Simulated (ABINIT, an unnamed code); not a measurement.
# A GW run on BaF2 (Frankdicksonite) in ABINIT, with inputs changed

What do changed inputs do to GW on BaF2 (Frankdicksonite)?

Main program and level: ABINIT 10.8.3; LDA and many-body steps on it, plane waves.

This is a report of a sequence of runs, with most program output left out.

### Step 1. The structure

The structure is cubic, space group Fm-3m (No. 225). The conventional cell has a = 6.200 Å, b = 6.200 Å, c = 6.200 Å, α = 90.00°, β = 90.00°, γ = 90.00°. Nearest to Ba lie 8 F at 2.68 Å. F has 4 Ba at 2.68 Å nearest. Farther neighbours and most contacts between anions are not listed.

The cell and positions come from the Crystallography Open Database and are kept as given unless a step says otherwise. Spin-orbit coupling is left out unless a step names it.

### Step 2. Screening, 4×4×4 mesh, 67 bands, screening to 114.3 eV

This step: ABINIT 10.8.3; RPA screening on LDA, plane waves, norm-conserving pseudopotentials.

The RPA dielectric matrix is built and inverted for each q.

File run.abi:

```
acell 3*1.0 Angstrom
rprim 
  0.000000000000 3.100050000000 3.100050000000
  3.100050000000 0.000000000000 3.100050000000
  3.100050000000 3.100050000000 0.000000000000
ntypat 2
znucl 56 9
natom 3
typat 1 2 2
xred 
  0.000000000000 0.000000000000 0.000000000000
  0.250000000000 0.250000000000 0.250000000000
  0.750000000000 0.750000000000 0.750000000000
pp_dirpath "pseudos"
pseudos "Ba.upf, F.upf"
ecut 36
ngkpt 4 4 4
nshiftk 1
shiftk 0 0 0
kptopt 1
chksymbreak 0
istwfk *1
occopt 1
irdwfk 1
optdriver 3
nband 67
ecuteps 4.2
inclvkb 2
awtr 1
symchi 1
indata_prefix "in"
outdata_prefix "out"
tmpdata_prefix "tmp"
```

Command:

```
$ OMP_NUM_THREADS=1 mpirun -n 4 abinit run.abi > log
```

Wall time 14 s (4 MPI ranks of Arm Neoverse V2, shared host); peak memory 0.78 GiB.

Numbers from this step:

| Property | Result |
| --- | --- |
| ε∞ with local fields, on this mesh, along the program's q direction | 2.305 |
| the same without local fields | 2.565 |
| plasma frequency | 23.57 eV |
| plane waves in the screening matrix | 169 |

Local fields lower ε∞ by 10 %.

### Step 3. Base

The self-energy is evaluated for the states that the input lists, and the levels follow from it, in one-shot runs by the linearised quasiparticle equation.

This step: G0W0 on LDA, plane waves, norm-conserving pseudopotentials.

Changes to run.abi since step 2:

```diff
@@ -24,8 +24,17 @@
 irdwfk 1
-optdriver 3
+optdriver 4
 nband 67
+gwcalctyp 0
+ecutsigx 36
+symsigma 1
+nkptgw 2
+kptgw 
+  -0.2500000000 0.2500000000 0.0000000000
+  0.0000000000 0.0000000000 0.0000000000
+bdgw 
+  11 14
+  10 15
 ecuteps 4.2
-inclvkb 2
-awtr 1
-symchi 1
+irdscr 1
+ppmodel 1
 indata_prefix "in"
```

It took 6.1 s on 4 MPI ranks; peak memory 0.7 GiB; 24 s of CPU time.

Numbers from this step:

| Item | Value |
| --- | --- |
| G0W0 gap on the points computed | 9.637 eV |
| starting gap on the mesh | 6.433 eV |
| k of the valence top | -0.25, 0.25, 0 |
| k of the conduction bottom | 0, 0, 0 |
| Z at the valence top | 0.793 |
| Z at the conduction bottom | 0.889 |
| least direct G0W0 gap on the computed points | 9.751 eV |

The gap on the mesh goes from 6.43 eV to 9.64 eV, a correction of +3.20 eV.

### Step 4. Screening cutoff above the file's

Changes to run.abi since step 3:

```diff
@@ -36,3 +36,3 @@
   10 15
-ecuteps 4.2
+ecuteps 16.8
 irdscr 1
```

The job ended after 6.1 s (4 MPI ranks; peak memory 0.7 GiB; 24 s of CPU time).

The run ended normally, though the input holds a fault or crude settings.

The fault put into this input: screening cutoff above the file's. It printed a gap of 9.64 eV, the value of the sound run: the program fell back on what its files hold, so an unchanged gap is no proof of convergence.

### Step 5. The runs together

Times are wall times on 4 MPI ranks of Arm Neoverse V2, shared host, good to a factor of about two. A run's time includes the screening step that it read.

```csv
run,mesh,bands,screening cutoff (eV),DFT gap (eV),gap on the mesh (eV),direct (eV),ε∞ used,time
base,4×4×4,67,114.3,6.433,9.637,9.751,2.31,20 s
```

### Step 6. What came out

| Quantity | Value |
| --- | --- |
| base | 9.637 eV |
| known limits | not at the basis limit; no spin-orbit coupling |

What this shows: Bands and cutoff are finite, so the gap is not at the basis limit. The miss can reach some tenths of an eV and take either sign; the mesh is an error of its own. In the G0W0 run levels were corrected at 2 k points alone, so a gap called «on the mesh» is the least over those, and an edge elsewhere would be missed. The many-body steps are scalar-relativistic: spin-orbit coupling is not in them.

[Paths, hosts, dates, memory and timing lines, banners, echoed tables and standing remarks are left out of the program output.]

[Logs are printed without paths, hosts, clocks, repeated set-up lines and the standing remarks that a program may print on its own settings, such as how far it seeks lower states.]

[Runs of the session that timed out or met a known fault of the program may be left out.]

[Hosts, paths, dates, database ids (printed as entryN), source tags and the programs' standing remarks are cut or masked in the printed files.]

[G0W0 gaps are taken among the corrected bands and points alone; a level outside them can change the order at an edge.]

[Where the unnamed code stands beside ABINIT at settings called matched, ABINIT's density can come from a denser mesh and the files from another edition; pairs whose starting gaps differed by over 0.03 eV were left out, so agreement reads better than it is.]
